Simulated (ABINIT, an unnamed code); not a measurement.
# Quasiparticle gap of Ca3BiN (Pm-3m) in ABINIT, part 2 of 3

How does a plane-wave GW calculation on Ca3BiN (Pm-3m) run from the first input to the gap?

ABINIT 10.8.3; LDA and many-body steps on it, plane waves. Known limits of the many-body steps: not at the basis limit; exchange with frozen shells missing; screening runs away on this mesh; no spin-orbit coupling; coarse k mesh.

So far. Step 2 (Ground state): The gap is direct, at Γ.

## (3) Bands along the symmetry lines

Level of this step: DFT, LDA, plane waves, norm-conserving pseudopotentials (ABINIT).

Levels along a band path, at the cheap level, show where the edges lie and whether the meshes to come will hold them.

Input file run.abi:

```
acell 3*1.0 Angstrom
rprim 
  4.888400000000 0.000000000000 0.000000000000
  0.000000000000 4.888400000000 0.000000000000
  0.000000000000 0.000000000000 4.888400000000
ntypat 3
znucl 20 83 7
natom 5
typat 1 1 1 2 3
xred 
  0.000000000000 0.500000000000 0.500000000000
  0.500000000000 0.000000000000 0.500000000000
  0.500000000000 0.500000000000 0.000000000000
  0.000000000000 0.000000000000 0.000000000000
  0.500000000000 0.500000000000 0.500000000000
pp_dirpath "pseudos"
pseudos "Ca.upf, Bi.upf, N.upf"
ecut 36
iscf -2
irdden 1
kptopt 0
nkpt 50
kpt 
  0.00000000 0.00000000 0.00000000
  0.00000000 0.06250000 0.00000000
  0.00000000 0.12500000 0.00000000
  0.00000000 0.18750000 0.00000000
  0.00000000 0.25000000 0.00000000
  0.00000000 0.31250000 0.00000000
  0.00000000 0.37500000 0.00000000
  0.00000000 0.43750000 0.00000000
  0.00000000 0.50000000 0.00000000
  0.06250000 0.50000000 0.00000000
  0.12500000 0.50000000 0.00000000
  0.18750000 0.50000000 0.00000000
  0.25000000 0.50000000 0.00000000
  0.31250000 0.50000000 0.00000000
  0.37500000 0.50000000 0.00000000
  0.43750000 0.50000000 0.00000000
  0.50000000 0.50000000 0.00000000
  0.43750000 0.43750000 0.00000000
  0.37500000 0.37500000 0.00000000
  0.31250000 0.31250000 0.00000000
  0.25000000 0.25000000 0.00000000
  0.18750000 0.18750000 0.00000000
  0.12500000 0.12500000 0.00000000
  0.06250000 0.06250000 0.00000000
  0.00000000 0.00000000 0.00000000
  0.06250000 0.06250000 0.06250000
  0.12500000 0.12500000 0.12500000
  0.18750000 0.18750000 0.18750000
  0.25000000 0.25000000 0.25000000
  0.31250000 0.31250000 0.31250000
  0.37500000 0.37500000 0.37500000
  0.43750000 0.43750000 0.43750000
  0.50000000 0.50000000 0.50000000
  0.43750000 0.50000000 0.43750000
  0.37500000 0.50000000 0.37500000
  0.31250000 0.50000000 0.31250000
  0.25000000 0.50000000 0.25000000
  0.18750000 0.50000000 0.18750000
  0.12500000 0.50000000 0.12500000
  0.06250000 0.50000000 0.06250000
  0.00000000 0.50000000 0.00000000
  0.50000000 0.50000000 0.50000000
  0.50000000 0.50000000 0.43750000
  0.50000000 0.50000000 0.37500000
  0.50000000 0.50000000 0.31250000
  0.50000000 0.50000000 0.25000000
  0.50000000 0.50000000 0.18750000
  0.50000000 0.50000000 0.12500000
  0.50000000 0.50000000 0.06250000
  0.50000000 0.50000000 0.00000000
istwfk *1
nband 32
nbdbuf 2
tolwfr 1e-08
nstep 40
prtwf 0
prtvol 0
indata_prefix "in"
outdata_prefix "out"
tmpdata_prefix "tmp"
```

The run is started by

```sh
> OMP_NUM_THREADS=1 mpirun -n 4 abinit run.abi > log
```

Numbers of over 12 decimals in the logs are rounded to 6 here.

The program printed:

```text
.Version 10.8.3 of ABINIT. v10.8.2 released Aug 2026.

 Symmetries : space group Pm -3 m (#221); Bravais cP (primitive cubic)
[... echo of the input left out ...]
== DATASET  1 ==================================================================
-   mpi_nproc: 4, omp_nthreads: 1 (-1 if OMP is not activated)

--- !DatasetInfo
iteration_state: {dtset: 1, }
dimensions: {natom: 5, nkpt: 50, mband: 32, nsppol: 1, nspinor: 1, nspden: 1, mpw: 8217, }
cutoff_energies: {ecut:  36.0, pawecutdg:  -1.0, }
electrons: {nelect:   5.00000000E+01, charge:   0.00000000E+00, occopt:   1.00000000E+00, tsmear:   1.00000000E-02, }

 Real(R)+Recip(G) space primitive vectors, cartesian coordinates (Bohr,Bohr^-1):
 R(1)=  9.2377372  0.0000000  0.0000000  G(1)=  0.1082516  0.0000000  0.0000000
 R(2)=  0.0000000  9.2377372  0.0000000  G(2)=  0.0000000  0.1082516  0.0000000
 R(3)=  0.0000000  0.0000000  9.2377372  G(3)=  0.0000000  0.0000000  0.1082516
 Unit cell volume ucvol=  7.8830959E+02 bohr^3
 Angles (23,13,12)=  9.00000000E+01  9.00000000E+01  9.00000000E+01 degrees

 getcut: wavevector=  0.0000  0.0000  0.0000  ngfft=  50  50  50
         ecut(hartree)=     36.000   => boxcut(ratio)=   2.00396

--- Pseudopotential description ------------------------------------------------
- Ca Generated using ONCVPSP code by D. R. Hamann
- 20.00000  10.00000  180309                  znucl, zion, pspdat
12 -1012 2 -1 1724                            pspcod,pspxc,lmax,lloc,mmax
     nproj     2     2     2
  pspatm : epsatm=   12.51424511
         --- l  ekb(1:nproj) -->
             0   10.026170    0.975458
             1    2.942990    0.445396
             2   -3.490458   -1.115963
 pspatm: atomic psp has been read  and splines computed

- Bi Generated using ONCVPSP code by D. R. Hamann
- 83.00000  15.00000  180309                  znucl, zion, pspdat
12 -1012 2 -1 1454                            pspcod,pspxc,lmax,lloc,mmax
     nproj     2     2     2
  pspatm : epsatm=   42.70767148
         --- l  ekb(1:nproj) -->
[...]
pspatm: atomic psp has been read  and splines computed

- N Generated using ONCVPSP code by D. R. Hamann
-  7.00000   5.00000  180309                  znucl, zion, pspdat
12 -1012 1 -1 1058                            pspcod,pspxc,lmax,lloc,mmax
     nproj     2     2     0
  pspatm : epsatm=    5.30777321
         --- l  ekb(1:nproj) -->
[...]
pspatm: atomic psp has been read  and splines computed

--------------------------------------------------------------------------------

================================================================================
 prteigrs : about to open file out_EIG
 Non-SCF case, kpt    1 (  0.00000  0.00000  0.00000), residuals and eigenvalues=
  3.66E-09  4.63E-09  9.38E-09  3.97E-09  5.39E-09  8.33E-09  1.85E-09  3.27E-09
  3.82E-09  7.20E-09  7.22E-09  4.31E-09  5.00E-09  6.10E-09  4.71E-09  5.25E-09
[...]
Non-SCF case, kpt   49 (  0.50000  0.50000  0.06250), residuals and eigenvalues=
[...]
3.3308E-01  3.6299E-01
 Non-SCF case, kpt   50 (  0.50000  0.50000  0.00000), residuals and eigenvalues=
[...]
-1.5322E-01  9.7149E-02  9.7149E-02  1.6285E-01  1.6285E-01  1.6597E-01
  1.6973E-01  2.9600E-01  3.1707E-01  3.1707E-01  3.2453E-01  3.2453E-01
  3.3202E-01  3.6307E-01

--- !ResultsGS
iteration_state: {dtset: 1, }
comment   : Summary of ground state results
lattice_vectors:
- [  9.2377372,   0.0000000,   0.0000000, ]
- [  0.0000000,   9.2377372,   0.0000000, ]
- [  0.0000000,   0.0000000,   9.2377372, ]
lattice_lengths: [   9.23774,    9.23774,    9.23774, ]
lattice_angles: [ 90.000,  90.000,  90.000, ] # degrees, (23, 13, 12)
lattice_volume:   7.8830959E+02
convergence: {deltae:  0.000E+00, res2:  0.000E+00, residm:  9.997E-09, diffor:  0.000E+00, }
etotal    :  -2.08522719E+02
entropy   :   0.00000000E+00
fermie    :   2.21229740E-01
cartesian_stress_tensor: null
pressure_GPa: null
xred      :
- [  0.0000E+00,   5.0000E-01,   5.0000E-01, Ca]
- [  5.0000E-01,   0.0000E+00,   5.0000E-01, Ca]
- [  5.0000E-01,   5.0000E-01,   0.0000E+00, Ca]
- [  0.0000E+00,   0.0000E+00,   0.0000E+00, Bi]
- [  5.0000E-01,   5.0000E-01,   5.0000E-01,  N]
cartesian_forces: null
force_length_stats: {min: null, max: null, mean: null, }

 Integrated electronic density in atomic spheres:
 ------------------------------------------------
 Atom  Sphere_radius  Integrated_density
[...]
================================================================================

 ----iterations are completed or convergence reached----

 Mean square residual over all n,k,spin=   65.206E-10; max=  99.966E-10
 reduced coordinates (array xred) for    5 atoms
[...]
0.000000000000      0.000000000000      0.000000000000
       0.500000000000      0.500000000000      0.500000000000

 cartesian coordinates (angstrom) at end:
    1      0.000000     2.444200     2.444200
    2      2.444200     0.000000     2.444200
    3      2.444200     2.444200     0.000000
    4      0.000000     0.000000     0.000000
    5      2.444200     2.444200     2.444200
 length scales=  1.889726125908  1.889726125908  1.889726125908 bohr
              =  1.000000000000  1.000000000000  1.000000000000 angstroms
 prteigrs : about to open file out_EIG
 Eigenvalues (hartree) for nkpt=  50  k points:
 kpt#   1, nband= 32, wtk=  1.00000, kpt=  0.0000  0.0000  0.0000 (reduced coord)
[...]
kpt#   2, nband= 32, wtk=  1.00000, kpt=  0.0000  0.0625  0.0000 (reduced coord)
[...]
kpt#   3, nband= 32, wtk=  1.00000, kpt=  0.0000  0.1250  0.0000 (reduced coord)
[...]
kpt#  49, nband= 32, wtk=  1.00000, kpt=  0.5000  0.5000  0.0625 (reduced coord)
[...]
kpt#  50, nband= 32, wtk=  1.00000, kpt=  0.5000  0.5000  0.0000 (reduced coord)
[...]
-0.55356   -0.19988   -0.15322    0.09715    0.09715    0.16285    0.16285    0.16597
   0.16973    0.29600    0.31707    0.31707    0.32453    0.32453    0.33202    0.36307

== END DATASET(S) ==============================================================
================================================================================

 -outvars: echo values of variables after computation  --------
            nband          32
             nkpt          50
          spgroup         221
 [... the other variables as echoed above ...]

 Calculation completed.
```

Numbers from this step:

```yaml
gap: 0.3369 eV
k_of_the_valence_top: 0, 0, 0
k_of_the_conduction_bottom: 0, 0, 0
least_direct_gap: 0.3369 eV
```

The gap is 0.337 eV, as in the run before at this level.

Electronic bands along the path, in eV, zero at the top of the highest filled band:

```
    point  band 22  band 23  band 24  band 25  band 26  band 27  band 28  band 29
        Γ    -1.51     0.00     0.00     0.00     0.34     0.34     0.87     1.43
  halfway    -1.48    -1.48    -0.67    -0.67     0.76     1.06     1.62     2.51
        X    -1.27    -1.27    -1.27    -1.27     1.40     1.92     1.93     2.75
  halfway    -1.58    -1.45    -1.39    -1.34     1.91     2.25     2.70     2.77
        M    -1.59    -1.59    -1.50    -1.40     2.03     2.61     2.61     2.81
  halfway    -1.68    -1.49    -1.04    -0.98     1.27     1.92     2.05     2.34
        Γ    -1.51     0.00     0.00     0.00     0.34     0.34     0.87     1.43
  halfway    -2.45    -1.51    -1.33    -1.33     1.93     1.93     2.41     2.84
        R    -2.78    -2.04    -2.04    -2.04     1.93     1.93     1.93     3.16
  halfway    -2.08    -1.75    -1.56    -1.51     2.28     2.46     2.52     2.67
        X    -1.27    -1.27    -1.27    -1.27     1.40     1.92     1.93     2.75
jump to R    -2.78    -2.04    -2.04    -2.04     1.93     1.93     1.93     3.16
  halfway    -2.20    -1.78    -1.78    -1.75     2.06     2.33     2.33     2.99
        M    -1.59    -1.59    -1.50    -1.40     2.03     2.61     2.61     2.81
```

## (4) Empty states on the mesh, 2×2×2 mesh, 234 bands

The sums over transitions need many empty states on a uniform mesh; this step solves for them.

Input file run.abi:

```
acell 3*1.0 Angstrom
rprim 
  4.888400000000 0.000000000000 0.000000000000
  0.000000000000 4.888400000000 0.000000000000
  0.000000000000 0.000000000000 4.888400000000
ntypat 3
znucl 20 83 7
natom 5
typat 1 1 1 2 3
xred 
  0.000000000000 0.500000000000 0.500000000000
  0.500000000000 0.000000000000 0.500000000000
  0.500000000000 0.500000000000 0.000000000000
  0.000000000000 0.000000000000 0.000000000000
  0.500000000000 0.500000000000 0.500000000000
pp_dirpath "pseudos"
pseudos "Ca.upf, Bi.upf, N.upf"
ecut 36
ngkpt 2 2 2
nshiftk 1
shiftk 0 0 0
kptopt 1
chksymbreak 0
iscf -2
irdden 1
istwfk *1
nband 234
nbdbuf 20
tolwfr 1e-09
nstep 60
prtvol 0
indata_prefix "in"
outdata_prefix "out"
tmpdata_prefix "tmp"
```

The program printed:

```text
.Version 10.8.3 of ABINIT. v10.8.2 released Aug 2026.

 Symmetries : space group Pm -3 m (#221); Bravais cP (primitive cubic)
[... echo of the input left out ...]
== DATASET  1 ==================================================================
-   mpi_nproc: 4, omp_nthreads: 1 (-1 if OMP is not activated)

--- !DatasetInfo
iteration_state: {dtset: 1, }
dimensions: {natom: 5, nkpt: 4, mband: 234, nsppol: 1, nspinor: 1, nspden: 1, mpw: 8217, }
cutoff_energies: {ecut:  36.0, pawecutdg:  -1.0, }
electrons: {nelect:   5.00000000E+01, charge:   0.00000000E+00, occopt:   1.00000000E+00, tsmear:   1.00000000E-02, }

 Real(R)+Recip(G) space primitive vectors, cartesian coordinates (Bohr,Bohr^-1):
 R(1)=  9.2377372  0.0000000  0.0000000  G(1)=  0.1082516  0.0000000  0.0000000
 R(2)=  0.0000000  9.2377372  0.0000000  G(2)=  0.0000000  0.1082516  0.0000000
 R(3)=  0.0000000  0.0000000  9.2377372  G(3)=  0.0000000  0.0000000  0.1082516
 Unit cell volume ucvol=  7.8830959E+02 bohr^3
 Angles (23,13,12)=  9.00000000E+01  9.00000000E+01  9.00000000E+01 degrees

 getcut: wavevector=  0.0000  0.0000  0.0000  ngfft=  50  50  50
         ecut(hartree)=     36.000   => boxcut(ratio)=   2.00396

--- Pseudopotential description ------------------------------------------------
- Ca Generated using ONCVPSP code by D. R. Hamann
- 20.00000  10.00000  180309                  znucl, zion, pspdat
12 -1012 2 -1 1724                            pspcod,pspxc,lmax,lloc,mmax
     nproj     2     2     2
  pspatm : epsatm=   12.51424511
         --- l  ekb(1:nproj) -->
             0   10.026170    0.975458
             1    2.942990    0.445396
             2   -3.490458   -1.115963
 pspatm: atomic psp has been read  and splines computed

- Bi Generated using ONCVPSP code by D. R. Hamann
- 83.00000  15.00000  180309                  znucl, zion, pspdat
12 -1012 2 -1 1454                            pspcod,pspxc,lmax,lloc,mmax
     nproj     2     2     2
  pspatm : epsatm=   42.70767148
         --- l  ekb(1:nproj) -->
[...]
pspatm: atomic psp has been read  and splines computed

- N Generated using ONCVPSP code by D. R. Hamann
-  7.00000   5.00000  180309                  znucl, zion, pspdat
12 -1012 1 -1 1058                            pspcod,pspxc,lmax,lloc,mmax
     nproj     2     2     0
  pspatm : epsatm=    5.30777321
         --- l  ekb(1:nproj) -->
[...]
pspatm: atomic psp has been read  and splines computed

--------------------------------------------------------------------------------

================================================================================
 prteigrs : about to open file out_EIG
 Non-SCF case, kpt    1 (  0.00000  0.00000  0.00000), residuals and eigenvalues=
  7.33E-10  1.07E-10  2.64E-10  7.71E-11  8.50E-11  9.25E-11  8.16E-11  8.63E-11
  2.77E-10  4.11E-10  5.83E-10  2.96E-10  3.47E-10  5.80E-10  2.83E-10  5.49E-10
  6.26E-10  9.19E-10  1.76E-10  1.82E-10  2.29E-10  2.72E-10  1.97E-10  2.10E-10
[...]
2.27E-05  3.14E-05
 -1.2547E+00 -1.2519E+00 -1.2519E+00 -5.8277E-01 -5.8277E-01 -5.8277E-01
 -5.8261E-01 -5.8261E-01 -5.7298E-01 -5.7298E-01 -5.7298E-01 -5.6742E-01
 -5.6742E-01 -5.6742E-01 -5.5682E-01 -5.5682E-01 -5.5682E-01 -2.2472E-01
[...]
2.8766E+00  2.8766E+00  2.8886E+00  2.8886E+00  2.8886E+00  2.9062E+00
  2.9062E+00  2.9062E+00  2.9335E+00  2.9347E+00  2.9590E+00  2.9599E+00
 prteigrs : prtvol=0 or 1, do not print more k-points.

--- !ResultsGS
iteration_state: {dtset: 1, }
comment   : Summary of ground state results
lattice_vectors:
- [  9.2377372,   0.0000000,   0.0000000, ]
- [  0.0000000,   9.2377372,   0.0000000, ]
- [  0.0000000,   0.0000000,   9.2377372, ]
lattice_lengths: [   9.23774,    9.23774,    9.23774, ]
lattice_angles: [ 90.000,  90.000,  90.000, ] # degrees, (23, 13, 12)
lattice_volume:   7.8830959E+02
convergence: {deltae:  0.000E+00, res2:  0.000E+00, residm:  9.947E-10, diffor:  0.000E+00, }
etotal    :  -2.08522719E+02
entropy   :   0.00000000E+00
fermie    :   2.21229740E-01
cartesian_stress_tensor: null
pressure_GPa: null
xred      :
- [  0.0000E+00,   5.0000E-01,   5.0000E-01, Ca]
- [  5.0000E-01,   0.0000E+00,   5.0000E-01, Ca]
- [  5.0000E-01,   5.0000E-01,   0.0000E+00, Ca]
- [  0.0000E+00,   0.0000E+00,   0.0000E+00, Bi]
- [  5.0000E-01,   5.0000E-01,   5.0000E-01,  N]
cartesian_forces: null
force_length_stats: {min: null, max: null, mean: null, }

 Integrated electronic density in atomic spheres:
 ------------------------------------------------
 Atom  Sphere_radius  Integrated_density
[...]
================================================================================

 ----iterations are completed or convergence reached----

 Mean square residual over all n,k,spin=   35.703E-11; max=  99.469E-11
 reduced coordinates (array xred) for    5 atoms
[...]
0.000000000000      0.000000000000      0.000000000000
       0.500000000000      0.500000000000      0.500000000000

 cartesian coordinates (angstrom) at end:
    1      0.000000     2.444200     2.444200
    2      2.444200     0.000000     2.444200
    3      2.444200     2.444200     0.000000
    4      0.000000     0.000000     0.000000
    5      2.444200     2.444200     2.444200
 length scales=  1.889726125908  1.889726125908  1.889726125908 bohr
              =  1.000000000000  1.000000000000  1.000000000000 angstroms
 prteigrs : about to open file out_EIG
 Eigenvalues (hartree) for nkpt=   4  k points:
 kpt#   1, nband=234, wtk=  0.12500, kpt=  0.0000  0.0000  0.0000 (reduced coord)
[...]
2.83838    2.83838    2.87471    2.87471    2.87472    2.87656    2.87656    2.87656
   2.88857    2.88857    2.88857    2.90618    2.90618    2.90619    2.93346    2.93474
   2.95899    2.95989
 prteigrs : prtvol=0 or 1, do not print more k-points.

== END DATASET(S) ==============================================================
================================================================================

 -outvars: echo values of variables after computation  --------
            nband         234
             nkpt           4
          spgroup         221
 [... the other variables as echoed above ...]

 Calculation completed.
```

Numbers from this step:

| Property | Result |
| --- | --- |
| gap | 0.3369 eV |
| k of the valence top | 0, 0, 0 |
| k of the conduction bottom | 0, 0, 0 |
| least direct gap | 0.3369 eV |
| k points computed | 4 |
| lowest point of the top converged band, above the valence top | 67.3221 eV |

On this mesh the gap is 0.337 eV.

## (5) Screening, 2×2×2 mesh, 214 bands, screening to 176.9 eV

The RPA dielectric matrix is built and inverted for each q.

This step: RPA screening on LDA, plane waves, norm-conserving pseudopotentials.

run.abi: that of step 4 with these lines changed.

```diff
@@ -23,10 +23,11 @@
 chksymbreak 0
-iscf -2
-irdden 1
 istwfk *1
-nband 234
-nbdbuf 20
-tolwfr 1e-09
-nstep 60
-prtvol 0
+occopt 1
+irdwfk 1
+optdriver 3
+nband 214
+ecuteps 6.5
+inclvkb 2
+awtr 1
+symchi 1
 indata_prefix "in"
```

The program printed:

```text
.Version 10.8.3 of ABINIT. v10.8.2 released Aug 2026.

 Symmetries : space group Pm -3 m (#221); Bravais cP (primitive cubic)
[... echo of the input left out ...]
== DATASET  1 ==================================================================
-   mpi_nproc: 4, omp_nthreads: 1 (-1 if OMP is not activated)

--- !DatasetInfo
iteration_state: {dtset: 1, }
dimensions: {natom: 5, nkpt: 4, mband: 214, nsppol: 1, nspinor: 1, nspden: 1, mpw: 8217, }
cutoff_energies: {ecut:  36.0, pawecutdg:  -1.0, }
electrons: {nelect:   5.00000000E+01, charge:   0.00000000E+00, occopt:   1.00000000E+00, tsmear:   1.00000000E-02, }

 SCREENING: Calculation of the susceptibility and dielectric matrices

 Based on a program developped by R.W. Godby, V. Olevano, G. Onida, and L. Reining.
 Incorporated in ABINIT by V. Olevano, G.-M. Rignanese, and M. Torrent.
.Using double precision arithmetic ; gwpc =  8

[... cell and pseudopotentials left out ...]
--------------------------------------------------------------------------------

 ==== K-mesh for the wavefunctions ====
 Number of points in the irreducible wedge :     4
[... list of points left out ...]
 Together with 48 symmetry operations and time-reversal symmetry
 yields     8 points in the full Brillouin Zone.

 ==== Q-mesh for the screening function ====
 Number of points in the irreducible wedge :     4
[... list of points left out ...]
 Together with 48 symmetry operations and time-reversal symmetry
 yields     8 points in the full Brillouin Zone.

 setmesh: FFT mesh size selected  =    36x   36x   36
          total number of points  =        46656

 vcoul_init : cutoff-mode = AUXILIARY_FUNCTION
 q-points for optical limit:   1
     1)      0.000010    0.000020    0.000030

- screening: taking advantage of time-reversal symmetry
- Maximum band index for partially occupied states nbvw = 25
- Remaining bands to be divided among processors   nbcw = 189
- Number of bands treated by each node ~47

 Number of electrons calculated from density =   50.0000; Expected =   50.0000
 average of density, n =  0.063427
 r_s =    1.5555
 omega_plasma =   24.2936 [eV]

 calculating chi0 at frequencies [eV] :
  1    0.000000E+00    0.000000E+00
  2    0.000000E+00    2.429362E+01

--------------------------------------------------------------------------------
  q-point number  1        q = ( 0.000000, 0.000000, 0.000000) [r.l.u.]
--------------------------------------------------------------------------------
[... chi0 elements left out ...]
 For q-point:  0.000010 0.000020 0.000030
  dielectric constant = 310.3589
  dielectric constant without local fields = 366.9033

  Average fulfillment of the sum rule on Im[epsilon] for q-point    1 :     76.32  [%]
[... wings left out ...]
  q-point number  2        q = ( 0.500000, 0.000000, 0.000000) [r.l.u.]
--------------------------------------------------------------------------------
[... chi0 elements left out ...]
  Average fulfillment of the sum rule on Im[epsilon] for q-point    2 :     83.39  [%]

 [... 2 further q-points ...]
```

This step gave:

```
ε∞ with local fields, on this mesh, along the program's q direction : 310.4
the same without local fields                                       : 366.9
plasma frequency                                                    : 24.29 eV
plane waves in the screening matrix                                 : 619
```

Local fields lower ε∞ by 15 %. The value itself is an artefact of the mesh, where one narrow direct gap carries too much weight.

[end of part 2 of 3]

[Paths, hosts, dates, memory and timing lines, banners, echoed tables and standing remarks are left out of the program output.]

[Logs are printed without paths, hosts, clocks, repeated set-up lines and the standing remarks that a program may print on its own settings, such as how far it seeks lower states.]

[Runs of the session that timed out or met a known fault of the program may be left out.]

[Hosts, paths, dates, database ids (printed as entryN), source tags and the programs' standing remarks are cut or masked in the printed files.]

[G0W0 gaps are taken among the corrected bands and points alone; a level outside them can change the order at an edge.]

[Where the unnamed code stands beside ABINIT at settings called matched, ABINIT's density can come from a denser mesh and the files from another edition; pairs whose starting gaps differed by over 0.03 eV were left out, so agreement reads better than it is.]
